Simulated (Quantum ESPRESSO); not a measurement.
**NaFeO2: orders under volume**

Wanted: the trend of the moments of NaFeO2 with volume.

Program: Quantum ESPRESSO 7.5. Level of theory: LDA with U = 4.5 eV on Fe d (ortho-atomic projectors); plane waves with GBRV 1.5 LDA potentials, no spin-orbit coupling. Results are calculated unless marked as measured.

## Step 1: Starting point

Symmetry: R-3m, No. 166, trigonal system. The conventional cell has a = 3.018 Å, b = 3.018 Å, c = 16.011 Å, α = 90.00°, β = 90.00°, γ = 120.00°. Na has 6 O at 2.35 Å nearest. Nearest to Fe lie 6 O at 2.06 Å. Nearest to O lie 3 Fe at 2.06 Å and 3 Na at 2.35 Å. Farther neighbours and most contacts between anions are not listed.

The cell comes from Materials Project 2023-11-01, a database of computed structures, and need not be the stable phase.

## Step 2: Volume 0.8, ferro +

All lengths scale alike; the factor is that of the volume. Atoms keep their fractional places. Seeded atoms are those given a starting moment.

The input, pw.in:

```
&CONTROL
  calculation = 'scf'
  prefix = 'pwscf'
  outdir = './tmp'
  pseudo_dir = './pseudo'
  disk_io = 'nowf'
  tprnfor = .true.
  tstress = .true.
/
&SYSTEM
  ibrav = 0
  celldm(1) = 8
  nat = 4
  ntyp = 3
  ecutwfc = 40
  ecutrho = 280
  nbnd = 29
  occupations = 'smearing'
  smearing = 'fd'
  degauss = 0.00734986
  nspin = 2
  starting_magnetization(1) = 0
  starting_magnetization(2) = 0.25
  starting_magnetization(3) = 0
/
&ELECTRONS
  conv_thr = 8d-09
  electron_maxstep = 150
  mixing_beta = 0.3
/
ATOMIC_SPECIES
Na     22.9898 na_lda_v1.5.uspp.F.UPF
Fe     55.8450 fe_lda_v1.5.uspp.F.UPF
O      15.9990 o_lda_v1.2.uspp.F.UPF
CELL_PARAMETERS alat
   0.3308991442417    0.1910447099942    1.1703269277473
  -0.3308991442417    0.1910447099942    1.1703269277473
   0.0000000000000   -0.3820894199884    1.1703269277473
ATOMIC_POSITIONS crystal
Na      0.0000000000    0.0000000000    0.0000000000
Fe      0.5000000000    0.5000000000    0.5000000000
O       0.7651388400    0.7651388400    0.7651388400
O       0.2348611600    0.2348611600    0.2348611600
K_POINTS automatic
8 8 8 0 0 0
HUBBARD {ortho-atomic}
U Fe-3d 4.5000
```

On the command line:

```
$ OMP_NUM_THREADS=1 mpirun -n 4 pw.x -nk 4 -in pw.in > pw.out
```

The program printed:

```text
Program PWSCF v.7.5 starts

     Message from routine setup:
     using ibrav=0 with symmetry is DISCOURAGED, use correct ibrav instead

     K-points division:     npool     =       4
     Subspace diagonalization in iterative solution of the eigenvalue problem:

     bravais-lattice index     =            0
     lattice parameter (alat)  =       8.0000  a.u.
     unit-cell volume          =     227.2789 (a.u.)^3
     number of atoms/cell      =            4
     number of atomic types    =            3
     number of electrons       =        37.00
     number of Kohn-Sham states=           29
     kinetic-energy cutoff     =      40.0000  Ry
     charge density cutoff     =     280.0000  Ry
     scf convergence threshold =      8.0E-09
     mixing beta               =       0.3000
     number of iterations used =            8  plain     mixing
     Exchange-correlation= SLA  PZ   NOGX NOGC
                           (   1   1   0   0   0   0   0)
     Hubbard projectors: ortho-atomic
     Hubbard parameters of DFT+U (Dudarev formulation) in eV:
     U(Fe-3d) =  4.5000

     Internal variables: lda_plus_u =T, lda_plus_u_kind = 0

     Internal variables: orbital_resolved =F, hub_pot_fix =F, apply_U = F

     celldm(1)=   8.000000  celldm(2)=   0.000000  celldm(3)=   0.000000
     celldm(4)=   0.000000  celldm(5)=   0.000000  celldm(6)=   0.000000

     crystal axes: (cart. coord. in units of alat)
               a(1) = (   0.330899   0.191045   1.170327 )
               a(2) = (  -0.330899   0.191045   1.170327 )
               a(3) = (   0.000000  -0.382089   1.170327 )

     reciprocal axes: (cart. coord. in units 2 pi/alat)
               b(1) = (  1.511034  0.872396  0.284821 )
               b(2) = ( -1.511034  0.872396  0.284821 )
               b(3) = (  0.000000 -1.744792  0.284821 )

     PseudoPot. # 1 for Na read from file:
     na_lda_v1.5.uspp.F.UPF
     Pseudo is Ultrasoft, Zval =  9.0

     PseudoPot. # 2 for Fe read from file:
     fe_lda_v1.5.uspp.F.UPF
     Pseudo is Ultrasoft + core correction, Zval = 16.0

     PseudoPot. # 3 for O  read from file:
     o_lda_v1.2.uspp.F.UPF
     Pseudo is Ultrasoft + core correction, Zval =  6.0

     atomic species   valence    mass     pseudopotential
     Na                9.00    22.98980     Na( 1.00)
     Fe               16.00    55.84500     Fe( 1.00)
     O                 6.00    15.99900     O ( 1.00)

     Starting magnetic structure
     atomic species   magnetization
     Na              0.000
     Fe              0.250
     O               0.000

     12 Sym. Ops., with inversion, found

   Cartesian axes

     site n.     atom                  positions (alat units)
         1        Na     tau(   1) = (   0.0000000   0.0000000   0.0000000  )
         2        Fe     tau(   2) = (   0.0000000   0.0000000   1.7554904  )
         3        O      tau(   3) = (   0.0000000  -0.0000000   2.6863878  )
         4        O      tau(   4) = (   0.0000000  -0.0000000   0.8245930  )

     number of k points=    65  Fermi-Dirac smearing, width (Ry)=  0.0073
                       cart. coord. in units 2pi/alat
        k(    1) = (   0.0000000   0.0000000   0.0000000), wk =   0.0019531
        k(    2) = (   0.0000000  -0.2180990   0.0356026), wk =   0.0117188
        k(    3) = (   0.0000000  -0.4361981   0.0712052), wk =   0.0117188
        k(    4) = (   0.0000000  -0.6542971   0.1068078), wk =   0.0117188
        k(    5) = (   0.0000000   0.8723961  -0.1424103), wk =   0.0058594
        [... 60 further k-points ...]

     Dense  grid:    17941 G-vectors     FFT dimensions: (  54,  54,  54)

     Smooth grid:     7777 G-vectors     FFT dimensions: (  40,  40,  40)

     Check: negative core charge=   -0.000033
     Generating pointlists ...
     new r_m :   0.2126 (alat units)  1.7005 (a.u.) for type    1
     new r_m :   0.1860 (alat units)  1.4880 (a.u.) for type    2
     new r_m :   0.1860 (alat units)  1.4880 (a.u.) for type    3

     Initial potential from superposition of free atoms

     starting charge      35.9945, renormalised to      37.0000

     STARTING HUBBARD OCCUPATIONS:

     =================== HUBBARD OCCUPATIONS ===================
     ------------------------ ATOM    2 ------------------------
     Tr[ns(  2)] (up, down, total) =   5.00000  0.00000  5.00000
     Atomic magnetic moment for atom   2 =   5.00000
     [... lines left out ...]
     Number of occupied Hubbard levels =    5.0000

     Atomic wfc used for Hubbard projectors are orthogonalized

     Starting wfcs are   26 randomized atomic wfcs +    3 random wfcs

     Self-consistent Calculation

     iteration #  1     ecut=    40.00 Ry     beta= 0.30
     Davidson diagonalization with overlap
     ethr =  1.00E-02,  avg # of iterations =  4.8

     =================== HUBBARD OCCUPATIONS ===================
     ------------------------ ATOM    2 ------------------------
     Tr[ns(  2)] (up, down, total) =   4.95638  0.44495  5.40133
     Atomic magnetic moment for atom   2 =   4.51143
     [... lines left out ...]
     Number of occupied Hubbard levels =    5.4013

     total energy              =    -409.78842869 Ry
     estimated scf accuracy    <       0.92787842 Ry

     total magnetization       =     5.00 Bohr mag/cell
     absolute magnetization    =     5.00 Bohr mag/cell

     iteration #  2     ecut=    40.00 Ry     beta= 0.30
     Davidson diagonalization with overlap
     ethr =  2.51E-03,  avg # of iterations =  1.7

     total energy              =    -409.91688171 Ry
     estimated scf accuracy    <       0.12441908 Ry

     total magnetization       =     4.94 Bohr mag/cell
     absolute magnetization    =     4.94 Bohr mag/cell

     [... further iterations left out ...]

     iteration # 11     ecut=    40.00 Ry     beta= 0.30
     Davidson diagonalization with overlap
     ethr =  1.23E-10,  avg # of iterations =  2.0

     total energy              =    -409.93122868 Ry
     estimated scf accuracy    <       0.00000001 Ry

     total magnetization       =     5.00 Bohr mag/cell
     absolute magnetization    =     5.00 Bohr mag/cell

     iteration # 12     ecut=    40.00 Ry     beta= 0.30
     Davidson diagonalization with overlap
     ethr =  2.89E-11,  avg # of iterations =  2.0

     Magnetic moment per site  (integrated on atomic sphere of radius R)
     atom   1 (R=0.213)  charge=  7.9571  magn=  0.0104
     atom   2 (R=0.186)  charge= 12.8698  magn=  3.8434
     atom   3 (R=0.186)  charge=  5.4041  magn=  0.3346
     atom   4 (R=0.186)  charge=  5.4041  magn=  0.3346

     End of self-consistent calculation

     =================== HUBBARD OCCUPATIONS ===================
     ------------------------ ATOM    2 ------------------------
     Tr[ns(  2)] (up, down, total) =   4.97503  0.80195  5.77697
     Atomic magnetic moment for atom   2 =   4.17308
     [... lines left out ...]
     Number of occupied Hubbard levels =    5.7770

     Number of k-points >= 100: set verbosity='high' to print the bands.

     the Fermi energy is    12.9985 ev

!    total energy              =    -409.93122869 Ry
     estimated scf accuracy    <          3.5E-10 Ry
     smearing contrib. (-TS)   =      -0.00009964 Ry
     internal energy E=F+TS    =    -409.93112905 Ry

     The total energy is F=E-TS. E is the sum of the following terms:
     one-electron contribution =    -212.64532757 Ry
     hartree contribution      =     127.19145647 Ry
     xc contribution           =     -57.88872510 Ry
     ewald contribution        =    -266.69754708 Ry
     Hubbard energy            =       0.10901423 Ry

     total magnetization       =     5.00 Bohr mag/cell
     absolute magnetization    =     5.00 Bohr mag/cell

     convergence has been achieved in  12 iterations

     Forces acting on atoms (cartesian axes, Ry/au):

     atom    1 type  1   force =     0.00000000    0.00000000    0.00000000
     atom    2 type  2   force =    -0.00000000   -0.00000000    0.00000000
     atom    3 type  3   force =     0.00000000   -0.00000000   -0.08514654
     atom    4 type  3   force =     0.00000000   -0.00000000    0.08514654

     Total force =     0.120415     Total SCF correction =     0.000026

     Computing stress (Cartesian axis) and pressure

          total   stress  (Ry/bohr**3)                   (kbar)     P=      519.11
   0.00368840  -0.00000000  -0.00000000          542.58       -0.00       -0.00
  -0.00000000   0.00368840   0.00000000           -0.00      542.58        0.00
  -0.00000000  -0.00000000   0.00320974           -0.00       -0.00      472.17

=------------------------------------------------------------------------------=
   JOB DONE.
=------------------------------------------------------------------------------=
```

The job ended after 46 s (4 MPI ranks of Arm Neoverse V1, shared host; peak memory 0.39 GiB; 3.1 min of CPU time).

Spin moment in the atom's sphere by atom:

```
atom  spin moment in the atom's sphere (μB)
 Na1                                   0.01
 Fe2                                   3.84
  O3                                   0.33
  O4                                   0.33
```

Read from the output:

```yaml
smearing_term_ts: 0.001356 eV
pressure: 51.91 GPa
magnetization: 4.998 μB
absolute_magnetization: 4.998 μB
final_state: ferromagnetic
```

## Step 3: Volume 0.8, antiferro q=(1/2,1/2,1/2) +-

The wavevector q is in fractions of the reciprocal vectors of the crystal's primitive cell, as the cells of these inputs are built from it; moments change sign between cells as cos(2π q·R).

The input, pw.in:

```
&CONTROL
  calculation = 'scf'
  prefix = 'pwscf'
  outdir = './tmp'
  pseudo_dir = './pseudo'
  disk_io = 'nowf'
  tprnfor = .true.
  tstress = .true.
/
&SYSTEM
  ibrav = 0
  celldm(1) = 8
  nat = 8
  ntyp = 4
  ecutwfc = 40
  ecutrho = 280
  nbnd = 49
  occupations = 'smearing'
  smearing = 'fd'
  degauss = 0.00734986
  nspin = 2
  starting_magnetization(1) = 0
  starting_magnetization(2) = 0.25
  starting_magnetization(3) = -0.25
  starting_magnetization(4) = 0
/
&ELECTRONS
  conv_thr = 1.6d-08
  electron_maxstep = 150
  mixing_beta = 0.3
/
ATOMIC_SPECIES
Na     22.9898 na_lda_v1.5.uspp.F.UPF
Fe1    55.8450 fe_lda_v1.5.uspp.F.UPF
Fe2    55.8450 fe_lda_v1.5.uspp.F.UPF
O      15.9990 o_lda_v1.2.uspp.F.UPF
CELL_PARAMETERS alat
   0.6617982884857    0.3820894199884    2.3406538554946
   0.0000000000000    0.3820894199884    2.3406538554946
   0.3308991442417   -0.1910447099942    2.3406538554946
ATOMIC_POSITIONS crystal
Na      0.0000000000    0.0000000000    0.0000000000
Na      0.5000000000    0.0000000000    0.0000000000
Fe1     0.7500000000    0.5000000000    0.5000000000
Fe2     0.2500000000    0.5000000000    0.5000000000
O       0.6174305800    0.7651388400    0.7651388400
O       0.1174305800    0.7651388400    0.7651388400
O       0.8825694200    0.2348611600    0.2348611600
O       0.3825694200    0.2348611600    0.2348611600
K_POINTS automatic
4 8 8 0 0 0
HUBBARD {ortho-atomic}
U Fe1-3d 4.5000
U Fe2-3d 4.5000
```

The program printed:

```text
     [... lines left out ...]
Program PWSCF v.7.5 starts
     [... lines left out ...]
     number of atoms/cell      =            8
     [... lines left out ...]
     number of electrons       =        74.00
     number of Kohn-Sham states=           49
     kinetic-energy cutoff     =      40.0000  Ry
     charge density cutoff     =     280.0000  Ry
     scf convergence threshold =      1.6E-08
     [... lines left out ...]
     12 Sym. Ops., with inversion, found ( 6 have fractional translation)
     [... lines left out ...]
     number of k points=    35  Fermi-Dirac smearing, width (Ry)=  0.0073
     [... lines left out ...]
     iteration # 12     ecut=    40.00 Ry     beta= 0.30
     [... lines left out ...]
     Magnetic moment per site  (integrated on atomic sphere of radius R)
     atom   1 (R=0.213)  charge=  7.9572  magn= -0.0000
     atom   2 (R=0.213)  charge=  7.9572  magn= -0.0000
     atom   3 (R=0.186)  charge= 12.8705  magn=  3.8419
     atom   4 (R=0.186)  charge= 12.8705  magn= -3.8419
     atom   5 (R=0.186)  charge=  5.4036  magn= -0.3312
     atom   6 (R=0.186)  charge=  5.4036  magn=  0.3312
     atom   7 (R=0.186)  charge=  5.4036  magn= -0.3312
     atom   8 (R=0.186)  charge=  5.4036  magn=  0.3312
     [... lines left out ...]
     Tr[ns(  3)] (up, down, total) =   4.97459  0.80310  5.77769
     [... lines left out ...]
     Tr[ns(  4)] (up, down, total) =   0.80310  4.97459  5.77769
     [... lines left out ...]
     the Fermi energy is    13.0134 ev
!    total energy              =    -819.86300712 Ry
     estimated scf accuracy    <          2.2E-09 Ry
     smearing contrib. (-TS)   =      -0.00017466 Ry
     [... lines left out ...]
     total magnetization       =     0.00 Bohr mag/cell
     absolute magnetization    =     9.96 Bohr mag/cell
     convergence has been achieved in  12 iterations
     [... lines left out ...]
     Total force =     0.170572     Total SCF correction =     0.000010
     [... lines left out ...]
          total   stress  (Ry/bohr**3)                   (kbar)     P=      518.84
     [... lines left out ...]
```

The job ended after 6 min (4 MPI ranks; peak memory 1.1 GiB; 24 min of CPU time).

Spin moment in the atom's sphere by atom:

```
atom  spin moment in the atom's sphere (μB)
 Na1                                   0.00
 Na2                                   0.00
 Fe3                                   3.84
 Fe4                                  -3.84
  O5                                  -0.33
  O6                                   0.33
  O7                                  -0.33
  O8                                   0.33
```

This step gave:

* smearing term TS: 0.002376 eV
* pressure: 51.88 GPa
* magnetization: 0 μB
* absolute magnetization: 9.959 μB
* final state: antiferromagnetic

(Part 1 of 2 ends here.)

[Logs and program files are shortened in this print: banners, set-up blocks, solver, clock and traceback lines can be left out without a mark of their own.]

[Logs are printed without paths, hosts, clocks, repeated set-up lines and the standing remarks that a program may print on its own settings, such as how far it seeks lower states.]

[Hosts, paths, dates, database ids (printed as entryN), source tags and the programs' standing remarks are cut or masked in the printed files.]

[Where a cell is said to come from a database of computed structures, the database is the Materials Project.]
